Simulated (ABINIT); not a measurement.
# BN (P6_3/mmc): a self-consistent loop beyond G0W0, cycle by cycle, part 2 of 3

Aim: iterate the self-energy on BN (P6_3/mmc) and follow the gap from cycle to cycle.

ABINIT 10.8.3; PBE and many-body steps on it, plane waves. Known limits of the many-body steps: not at the basis limit; coarse k mesh.

So far. Step 5 (evGW0, cycle 1): Against G0W0 in ABINIT (3×3×2 mesh, 31 bands, screening to 106.1 eV, Godby-Needs plasmon pole), the gap moves by +0.088 eV. This first cycle still uses the starting levels; it takes the full correction, at all points of the mesh, and its linearised value is 5.946 eV. Step 6 (evGW0, cycle 2): Against the cycle before, the gap moves by +0.024 eV.

The database entry behind the starting cell differs from later determinations by our own check (about 0.3 % short, minor phase), so it need not match the best structure at ambient conditions.

## (7) evGW0, cycle 3

Level of this step: evGW0 on PBE, plane waves, norm-conserving pseudopotentials (ABINIT).

run.abi

```
acell 3*1.0 Angstrom
rprim 
  2.498240000029 -0.000000000007 0.000000000000
  -1.249120000009 2.163539304779 0.000000000000
  0.000000000000 0.000000000000 6.635700000000
ntypat 2
znucl 5 7
natom 4
typat 1 1 2 2
xred 
  0.333333333333 0.666666666667 0.250000000000
  0.666666666667 0.333333333333 0.750000000000
  0.333333333333 0.666666666667 0.750000000000
  0.666666666667 0.333333333333 0.250000000000
pp_dirpath "pseudos"
pseudos "B.upf, N.upf"
ecut 36
ngkpt 3 3 2
nshiftk 1
shiftk 0 0 0
kptopt 1
chksymbreak 0
istwfk *1
occopt 1
irdwfk 1
optdriver 4
nband 31
gwcalctyp 10
ecutsigx 36
symsigma 1
nkptgw 6
kptgw 
  0.0000000000 0.0000000000 0.0000000000
  0.3333333333 0.0000000000 0.0000000000
  0.3333333333 0.3333333333 0.0000000000
  0.0000000000 0.0000000000 0.5000000000
  0.3333333333 0.0000000000 0.5000000000
  0.3333333333 0.3333333333 0.5000000000
bdgw 
  1 14
  1 14
  1 14
  1 14
  1 14
  1 14
ecuteps 3.9
irdscr 1
ppmodel 1
irdqps 1
indata_prefix "in"
outdata_prefix "out"
tmpdata_prefix "tmp"
```

Command:

```bash
$ OMP_NUM_THREADS=1 mpirun -n 4 abinit run.abi > log
```

Output:

```text
.Version 10.8.3 of ABINIT. v10.8.2 released Aug 2026.

 Symmetries : space group P6_3/m m c (#194); Bravais hP (primitive hexag.)
[... echo of the input left out ...]
== DATASET  1 ==================================================================
-   mpi_nproc: 4, omp_nthreads: 1 (-1 if OMP is not activated)

--- !DatasetInfo
iteration_state: {dtset: 1, }
dimensions: {natom: 4, nkpt: 6, mband: 31, nsppol: 1, nspinor: 1, nspden: 1, mpw: 2505, }
cutoff_energies: {ecut:  36.0, pawecutdg:  -1.0, }
[...]
.  kptgw no:  4; Maximum DeltaE = (  -0.024   0.044) for band index:  1
.  kptgw no:  5; Maximum DeltaE = (  -0.082  -0.016) for band index:  1
.  kptgw no:  6; Maximum DeltaE = (  -0.096   0.049) for band index:  2

== END DATASET(S) ==============================================================
================================================================================

 -outvars: echo values of variables after computation  --------
           etotal      0.0000000000E+00
            nband          31
             nkpt           6
          spgroup         194
 [... the other variables as echoed above ...]

 Calculation completed.
```

Elapsed: 7 s, on 4 MPI ranks of Arm Neoverse V1, shared host; peak memory 0.56 GiB.

This step gave:

- quasiparticle gap on the mesh: 6.048 eV
- gap of the density functional on the mesh: 4.687 eV
- k of the valence top: 0.3333, 0.3333, 0.5
- k of the conduction bottom: 0, 0, 0
- least direct quasiparticle gap on the computed points: 6.473 eV

Against the cycle before, the gap moves by −0.010 eV.

## (8) Screening, 3×3×2 mesh, 31 bands, screening to 106.1 eV

This step: RPA screening on PBE, plane waves, norm-conserving pseudopotentials.

run.abi

```
acell 3*1.0 Angstrom
rprim 
  2.498240000029 -0.000000000007 0.000000000000
  -1.249120000009 2.163539304779 0.000000000000
  0.000000000000 0.000000000000 6.635700000000
ntypat 2
znucl 5 7
natom 4
typat 1 1 2 2
xred 
  0.333333333333 0.666666666667 0.250000000000
  0.666666666667 0.333333333333 0.750000000000
  0.333333333333 0.666666666667 0.750000000000
  0.666666666667 0.333333333333 0.250000000000
pp_dirpath "pseudos"
pseudos "B.upf, N.upf"
ecut 36
ngkpt 3 3 2
nshiftk 1
shiftk 0 0 0
kptopt 1
chksymbreak 0
istwfk *1
occopt 1
irdwfk 1
optdriver 3
nband 31
ecuteps 3.9
inclvkb 2
awtr 1
symchi 1
gwcalctyp 10
mbpt_sciss 1.881 eV
nqptdm 1
qptdm 
  0 0 0
indata_prefix "in"
outdata_prefix "out"
tmpdata_prefix "tmp"
```

Output:

```text
.Version 10.8.3 of ABINIT. v10.8.2 released Aug 2026.

 Symmetries : space group P6_3/m m c (#194); Bravais hP (primitive hexag.)
[... echo of the input left out ...]
== DATASET  1 ==================================================================
-   mpi_nproc: 4, omp_nthreads: 1 (-1 if OMP is not activated)

--- !DatasetInfo
iteration_state: {dtset: 1, }
dimensions: {natom: 4, nkpt: 6, mband: 31, nsppol: 1, nspinor: 1, nspden: 1, mpw: 2505, }
cutoff_energies: {ecut:  36.0, pawecutdg:  -1.0, }
electrons: {nelect:   1.60000000E+01, charge:   0.00000000E+00, occopt:   1.00000000E+00, tsmear:   1.00000000E-02, }

 SCREENING: Calculation of the susceptibility and dielectric matrices

 Based on a program developped by R.W. Godby, V. Olevano, G. Onida, and L. Reining.
 Incorporated in ABINIT by V. Olevano, G.-M. Rignanese, and M. Torrent.
.Using double precision arithmetic ; gwpc =  8

[... cell and pseudopotentials left out ...]
--------------------------------------------------------------------------------

 ==== K-mesh for the wavefunctions ====
 Number of points in the irreducible wedge :     6
[... list of points left out ...]
 Together with 24 symmetry operations and time-reversal symmetry
 yields    18 points in the full Brillouin Zone.

 ==== Q-mesh for the screening function ====
 Number of points in the irreducible wedge :     6
[... list of points left out ...]
 Together with 24 symmetry operations and time-reversal symmetry
 yields    18 points in the full Brillouin Zone.

 setmesh: FFT mesh size selected  =    18x   18x   48
          total number of points  =        15552

 vcoul_init : cutoff-mode = AUXILIARY_FUNCTION
 q-points for optical limit:   1
     1)      0.000010    0.000020    0.000030

 Dielectric matrix will be calculated only for some
 selected q points provided by the user through the input variables
 nqptdm and qptdm

- screening: taking advantage of time-reversal symmetry
- Maximum band index for partially occupied states nbvw = 8
- Remaining bands to be divided among processors   nbcw = 23
- Number of bands treated by each node ~5

 rdqps: reading QP wavefunctions of the previous step
        looking for file in_QPS
 file not found, 1st iteration initialized with KS eigenelements

 screening : performing a first self-consistency
 update of the energies in W by a scissor operator
 applying a scissor operator of [eV] :   1.881

 Number of electrons calculated from density =   16.0000; Expected =   16.0000
 average of density, n =  0.066106
 r_s =    1.5342
 omega_plasma =   24.8013 [eV]

 calculating chi0 at frequencies [eV] :
  1    0.000000E+00    0.000000E+00
  2    0.000000E+00    2.480130E+01

--------------------------------------------------------------------------------
  q-point number  1        q = ( 0.000000, 0.000000, 0.000000) [r.l.u.]
--------------------------------------------------------------------------------
[... chi0 elements left out ...]
 For q-point:  0.000010 0.000020 0.000030
  dielectric constant =   4.0429
  dielectric constant without local fields =   4.2544

  Average fulfillment of the sum rule on Im[epsilon] for q-point    1 :     58.07  [%]
[... wings left out ...]
== END DATASET(S) ==============================================================
================================================================================

 -outvars: echo values of variables after computation  --------
           etotal      0.0000000000E+00
            nband          31
             nkpt           6
          spgroup         194
 [... the other variables as echoed above ...]

 Calculation completed.
```

Wall time 2.5 s (4 MPI ranks); peak memory 0.09 GiB.

Numbers from this step:

```yaml
eps_infinity_with_local_fields_on_this_mesh_along_the_program_s_q_direction: 4.043
the_same_without_local_fields: 4.254
plasma_frequency: 24.80 eV
plane_waves_in_the_screening_matrix: 83
```

This screening uses the functional's bands under a rigid shift, the mean opening of the cycle before.

## (9) Screening, 3×3×2 mesh, 31 bands, screening to 106.1 eV

This step: RPA screening on PBE from quasiparticle energies, plane waves, norm-conserving pseudopotentials.

run.abi: that of step 8 with these lines changed.

```diff
@@ -31,7 +31,11 @@
 symchi 1
+irdqps 1
 gwcalctyp 10
-mbpt_sciss 1.881 eV
-nqptdm 1
+nqptdm 5
 qptdm 
-  0 0 0
+  0.3333333333 0.0000000000 0.0000000000
+  0.3333333333 0.3333333333 0.0000000000
+  0.0000000000 0.0000000000 0.5000000000
+  0.3333333333 0.0000000000 0.5000000000
+  0.3333333333 0.3333333333 0.5000000000
 indata_prefix "in"
```

mrgscr.stdin

```
2
merged
q0_SCR
out_SCR
1
```

Command:

```bash
$ OMP_NUM_THREADS=1 mpirun -n 4 abinit run.abi > log; mrgscr < mrgscr.stdin
```

Output:

```text
.Version 10.8.3 of ABINIT. v10.8.2 released Aug 2026.

 Symmetries : space group P6_3/m m c (#194); Bravais hP (primitive hexag.)
[... echo of the input left out ...]
== DATASET  1 ==================================================================
-   mpi_nproc: 4, omp_nthreads: 1 (-1 if OMP is not activated)

--- !DatasetInfo
iteration_state: {dtset: 1, }
dimensions: {natom: 4, nkpt: 6, mband: 31, nsppol: 1, nspinor: 1, nspden: 1, mpw: 2505, }
cutoff_energies: {ecut:  36.0, pawecutdg:  -1.0, }
[...]
q-point number  1        q = ( 0.333333, 0.000000, 0.000000) [r.l.u.]
--------------------------------------------------------------------------------
[... chi0 elements left out ...]
  Average fulfillment of the sum rule on Im[epsilon] for q-point    2 :     61.01  [%]

--------------------------------------------------------------------------------
  q-point number  2        q = ( 0.333333, 0.333333, 0.000000) [r.l.u.]
--------------------------------------------------------------------------------
[... chi0 elements left out ...]
  Average fulfillment of the sum rule on Im[epsilon] for q-point    3 :     51.35  [%]

 [... 3 further q-points ...]
```

Run time: 2.8 s. Hardware: 4 MPI ranks; peak memory 0.09 GiB.

Numbers from this step:

```
plasma frequency                    : 24.80 eV
plane waves in the screening matrix : 83
```

This screening reads the quasiparticle levels of the cycle before.

## (10) evGW, cycle 1

This step: evGW on PBE, plane waves, norm-conserving pseudopotentials.

run.abi: that of step 9 with these lines changed.

```diff
@@ -25,12 +25,10 @@
 irdwfk 1
-optdriver 3
+optdriver 4
 nband 31
-ecuteps 3.9
-inclvkb 2
-awtr 1
-symchi 1
-irdqps 1
 gwcalctyp 10
-nqptdm 5
-qptdm 
+ecutsigx 36
+symsigma 1
+nkptgw 6
+kptgw 
+  0.0000000000 0.0000000000 0.0000000000
   0.3333333333 0.0000000000 0.0000000000
@@ -40,2 +38,13 @@
   0.3333333333 0.3333333333 0.5000000000
+bdgw 
+  1 14
+  1 14
+  1 14
+  1 14
+  1 14
+  1 14
+ecuteps 3.9
+irdscr 1
+ppmodel 1
+irdqps 1
 indata_prefix "in"
```

Command:

```bash
$ OMP_NUM_THREADS=1 mpirun -n 4 abinit run.abi > log
```

Output:

```text
.Version 10.8.3 of ABINIT. v10.8.2 released Aug 2026.

 Symmetries : space group P6_3/m m c (#194); Bravais hP (primitive hexag.)
[... echo of the input left out ...]
== DATASET  1 ==================================================================
-   mpi_nproc: 4, omp_nthreads: 1 (-1 if OMP is not activated)

--- !DatasetInfo
iteration_state: {dtset: 1, }
dimensions: {natom: 4, nkpt: 6, mband: 31, nsppol: 1, nspinor: 1, nspden: 1, mpw: 2505, }
cutoff_energies: {ecut:  36.0, pawecutdg:  -1.0, }
[...]
.  kptgw no:  4; Maximum DeltaE = (  -0.574  -0.001) for band index:  1
.  kptgw no:  5; Maximum DeltaE = (  -0.478   0.025) for band index:  1
.  kptgw no:  6; Maximum DeltaE = (  -0.390  -0.047) for band index:  1

== END DATASET(S) ==============================================================
================================================================================

 -outvars: echo values of variables after computation  --------
           etotal      0.0000000000E+00
            nband          31
             nkpt           6
          spgroup         194
 [... the other variables as echoed above ...]

 Calculation completed.
```

Wall time 7 s (4 MPI ranks); peak memory 0.56 GiB.

Numbers from this step:

```
quasiparticle gap on the mesh                         : 6.393 eV
gap of the density functional on the mesh             : 4.687 eV
k of the valence top                                  : 0.3333, 0.3333, 0.5
k of the conduction bottom                            : 0, 0, 0
least direct quasiparticle gap on the computed points : 6.851 eV
```

Against G0W0 in ABINIT (3×3×2 mesh, 31 bands, screening to 106.1 eV, Godby-Needs plasmon pole), the gap moves by +0.447 eV.

## (11) Screening, 3×3×2 mesh, 31 bands, screening to 106.1 eV

This step: RPA screening on PBE, plane waves, norm-conserving pseudopotentials.

run.abi

```
acell 3*1.0 Angstrom
rprim 
  2.498240000029 -0.000000000007 0.000000000000
  -1.249120000009 2.163539304779 0.000000000000
  0.000000000000 0.000000000000 6.635700000000
ntypat 2
znucl 5 7
natom 4
typat 1 1 2 2
xred 
  0.333333333333 0.666666666667 0.250000000000
  0.666666666667 0.333333333333 0.750000000000
  0.333333333333 0.666666666667 0.750000000000
  0.666666666667 0.333333333333 0.250000000000
pp_dirpath "pseudos"
pseudos "B.upf, N.upf"
ecut 36
ngkpt 3 3 2
nshiftk 1
shiftk 0 0 0
kptopt 1
chksymbreak 0
istwfk *1
occopt 1
irdwfk 1
optdriver 3
nband 31
ecuteps 3.9
inclvkb 2
awtr 1
symchi 1
gwcalctyp 10
mbpt_sciss 2.273 eV
nqptdm 1
qptdm 
  0 0 0
indata_prefix "in"
outdata_prefix "out"
tmpdata_prefix "tmp"
```

Output:

```text
.Version 10.8.3 of ABINIT. v10.8.2 released Aug 2026.

 Symmetries : space group P6_3/m m c (#194); Bravais hP (primitive hexag.)
[... echo of the input left out ...]
== DATASET  1 ==================================================================
-   mpi_nproc: 4, omp_nthreads: 1 (-1 if OMP is not activated)

--- !DatasetInfo
iteration_state: {dtset: 1, }
dimensions: {natom: 4, nkpt: 6, mband: 31, nsppol: 1, nspinor: 1, nspden: 1, mpw: 2505, }
cutoff_energies: {ecut:  36.0, pawecutdg:  -1.0, }
[...]
[... chi0 elements left out ...]
 For q-point:  0.000010 0.000020 0.000030
  dielectric constant =   3.9312
  dielectric constant without local fields =   4.1305

  Average fulfillment of the sum rule on Im[epsilon] for q-point    1 :     59.06  [%]
[... wings left out ...]
== END DATASET(S) ==============================================================
================================================================================

 -outvars: echo values of variables after computation  --------
           etotal      0.0000000000E+00
            nband          31
             nkpt           6
          spgroup         194
 [... the other variables as echoed above ...]

 Calculation completed.
```

The job ended after 2.5 s (4 MPI ranks; peak memory 0.1 GiB; 9.9 s of CPU time).

Numbers from this step:

```yaml
eps_infinity_with_local_fields_on_this_mesh_along_the_program_s_q_direction: 3.931
the_same_without_local_fields: 4.130
plasma_frequency: 24.80 eV
plane_waves_in_the_screening_matrix: 83
```

This screening uses the functional's bands under a rigid shift, the mean opening of the cycle before.

## (12) Screening, 3×3×2 mesh, 31 bands, screening to 106.1 eV

This step: RPA screening on PBE from quasiparticle energies, plane waves, norm-conserving pseudopotentials.

run.abi: that of step 11 with these lines changed.

```diff
@@ -31,7 +31,11 @@
 symchi 1
+irdqps 1
 gwcalctyp 10
-mbpt_sciss 2.273 eV
-nqptdm 1
+nqptdm 5
 qptdm 
-  0 0 0
+  0.3333333333 0.0000000000 0.0000000000
+  0.3333333333 0.3333333333 0.0000000000
+  0.0000000000 0.0000000000 0.5000000000
+  0.3333333333 0.0000000000 0.5000000000
+  0.3333333333 0.3333333333 0.5000000000
 indata_prefix "in"
```

mrgscr.stdin is that of step 9.

Command:

```bash
$ OMP_NUM_THREADS=1 mpirun -n 4 abinit run.abi > log; mrgscr < mrgscr.stdin
```

Output:

```text
.Version 10.8.3 of ABINIT. v10.8.2 released Aug 2026.

 Symmetries : space group P6_3/m m c (#194); Bravais hP (primitive hexag.)
[... echo of the input left out ...]
== DATASET  1 ==================================================================
-   mpi_nproc: 4, omp_nthreads: 1 (-1 if OMP is not activated)

--- !DatasetInfo
iteration_state: {dtset: 1, }
dimensions: {natom: 4, nkpt: 6, mband: 31, nsppol: 1, nspinor: 1, nspden: 1, mpw: 2505, }
cutoff_energies: {ecut:  36.0, pawecutdg:  -1.0, }
[...]
q-point number  1        q = ( 0.333333, 0.000000, 0.000000) [r.l.u.]
--------------------------------------------------------------------------------
[... chi0 elements left out ...]
  Average fulfillment of the sum rule on Im[epsilon] for q-point    2 :     62.16  [%]

--------------------------------------------------------------------------------
  q-point number  2        q = ( 0.333333, 0.333333, 0.000000) [r.l.u.]
--------------------------------------------------------------------------------
[... chi0 elements left out ...]
  Average fulfillment of the sum rule on Im[epsilon] for q-point    3 :     52.21  [%]

 [... 3 further q-points ...]
```

Elapsed: 2.9 s, on 4 MPI ranks; peak memory 0.09 GiB; 11 s of CPU time.

This step gave:

- plasma frequency: 24.80 eV
- plane waves in the screening matrix: 83

This screening reads the quasiparticle levels of the cycle before.

## (13) evGW, cycle 2

This step: evGW on PBE, plane waves, norm-conserving pseudopotentials.

run.abi: that of step 12 with these lines changed.

```diff
@@ -25,12 +25,10 @@
 irdwfk 1
-optdriver 3
+optdriver 4
 nband 31
-ecuteps 3.9
-inclvkb 2
-awtr 1
-symchi 1
-irdqps 1
 gwcalctyp 10
-nqptdm 5
-qptdm 
+ecutsigx 36
+symsigma 1
+nkptgw 6
+kptgw 
+  0.0000000000 0.0000000000 0.0000000000
   0.3333333333 0.0000000000 0.0000000000
@@ -40,2 +38,13 @@
   0.3333333333 0.3333333333 0.5000000000
+bdgw 
+  1 14
+  1 14
+  1 14
+  1 14
+  1 14
+  1 14
+ecuteps 3.9
+irdscr 1
+ppmodel 1
+irdqps 1
 indata_prefix "in"
```

Command:

```bash
$ OMP_NUM_THREADS=1 mpirun -n 4 abinit run.abi > log
```

Output:

```text
.Version 10.8.3 of ABINIT. v10.8.2 released Aug 2026.

 Symmetries : space group P6_3/m m c (#194); Bravais hP (primitive hexag.)
[... echo of the input left out ...]
== DATASET  1 ==================================================================
-   mpi_nproc: 4, omp_nthreads: 1 (-1 if OMP is not activated)

--- !DatasetInfo
iteration_state: {dtset: 1, }
dimensions: {natom: 4, nkpt: 6, mband: 31, nsppol: 1, nspinor: 1, nspden: 1, mpw: 2505, }
cutoff_energies: {ecut:  36.0, pawecutdg:  -1.0, }
[...]
.  kptgw no:  4; Maximum DeltaE = (  -0.034   0.000) for band index:  5
.  kptgw no:  5; Maximum DeltaE = (  -0.052  -0.013) for band index:  3
.  kptgw no:  6; Maximum DeltaE = (  -0.077  -0.023) for band index:  1

== END DATASET(S) ==============================================================
================================================================================

 -outvars: echo values of variables after computation  --------
           etotal      0.0000000000E+00
            nband          31
             nkpt           6
          spgroup         194
 [... the other variables as echoed above ...]

 Calculation completed.
```

Wall time 7 s (4 MPI ranks); peak memory 0.56 GiB.

Numbers from this step:

```
quasiparticle gap on the mesh                         : 6.442 eV
gap of the density functional on the mesh             : 4.687 eV
k of the valence top                                  : 0.3333, 0.3333, 0.5
k of the conduction bottom                            : 0, 0, 0
least direct quasiparticle gap on the computed points : 6.902 eV
```

Against the cycle before, the gap moves by +0.049 eV.

## (14) Screening, 3×3×2 mesh, 31 bands, screening to 106.1 eV

This step: RPA screening on PBE, plane waves, norm-conserving pseudopotentials.

run.abi

```
acell 3*1.0 Angstrom
rprim 
  2.498240000029 -0.000000000007 0.000000000000
  -1.249120000009 2.163539304779 0.000000000000
  0.000000000000 0.000000000000 6.635700000000
ntypat 2
znucl 5 7
natom 4
typat 1 1 2 2
xred 
  0.333333333333 0.666666666667 0.250000000000
  0.666666666667 0.333333333333 0.750000000000
  0.333333333333 0.666666666667 0.750000000000
  0.666666666667 0.333333333333 0.250000000000
pp_dirpath "pseudos"
pseudos "B.upf, N.upf"
ecut 36
ngkpt 3 3 2
nshiftk 1
shiftk 0 0 0
kptopt 1
chksymbreak 0
istwfk *1
occopt 1
irdwfk 1
optdriver 3
nband 31
ecuteps 3.9
inclvkb 2
awtr 1
symchi 1
gwcalctyp 10
mbpt_sciss 2.327 eV
nqptdm 1
qptdm 
  0 0 0
indata_prefix "in"
outdata_prefix "out"
tmpdata_prefix "tmp"
```

Output:

```text
.Version 10.8.3 of ABINIT. v10.8.2 released Aug 2026.

 Symmetries : space group P6_3/m m c (#194); Bravais hP (primitive hexag.)
[... echo of the input left out ...]
== DATASET  1 ==================================================================
-   mpi_nproc: 4, omp_nthreads: 1 (-1 if OMP is not activated)

--- !DatasetInfo
iteration_state: {dtset: 1, }
dimensions: {natom: 4, nkpt: 6, mband: 31, nsppol: 1, nspinor: 1, nspden: 1, mpw: 2505, }
cutoff_energies: {ecut:  36.0, pawecutdg:  -1.0, }
[...]
[... chi0 elements left out ...]
 For q-point:  0.000010 0.000020 0.000030
  dielectric constant =   3.9165
  dielectric constant without local fields =   4.1143

  Average fulfillment of the sum rule on Im[epsilon] for q-point    1 :     59.20  [%]
[... wings left out ...]
== END DATASET(S) ==============================================================
================================================================================

 -outvars: echo values of variables after computation  --------
           etotal      0.0000000000E+00
            nband          31
             nkpt           6
          spgroup         194
 [... the other variables as echoed above ...]

 Calculation completed.
```

Wall time 2.6 s (4 MPI ranks); peak memory 0.09 GiB; 9.9 s of CPU time.

Numbers from this step:

```
ε∞ with local fields, on this mesh, along the program's q direction : 3.917
the same without local fields                                       : 4.114
plasma frequency                                                    : 24.80 eV
plane waves in the screening matrix                                 : 83
```

This screening uses the functional's bands under a rigid shift, the mean opening of the cycle before.

(Continued in part 3 of 3.)

[Paths, hosts, dates, memory and timing lines, banners, echoed tables and standing remarks are left out of the program output.]

[Logs are printed without paths, hosts, clocks, repeated set-up lines and the standing remarks that a program may print on its own settings, such as how far it seeks lower states.]

[Runs of the session that timed out or met a known fault of the program may be left out.]

[Hosts, paths, dates, database ids (printed as entryN), source tags and the programs' standing remarks are cut or masked in the printed files.]

[G0W0 gaps are taken among the corrected bands and points alone; a level outside them can change the order at an edge.]

[Where the unnamed code stands beside ABINIT at settings called matched, ABINIT's density can come from a denser mesh and the files from another edition; pairs whose starting gaps differed by over 0.03 eV were left out, so agreement reads better than it is.]
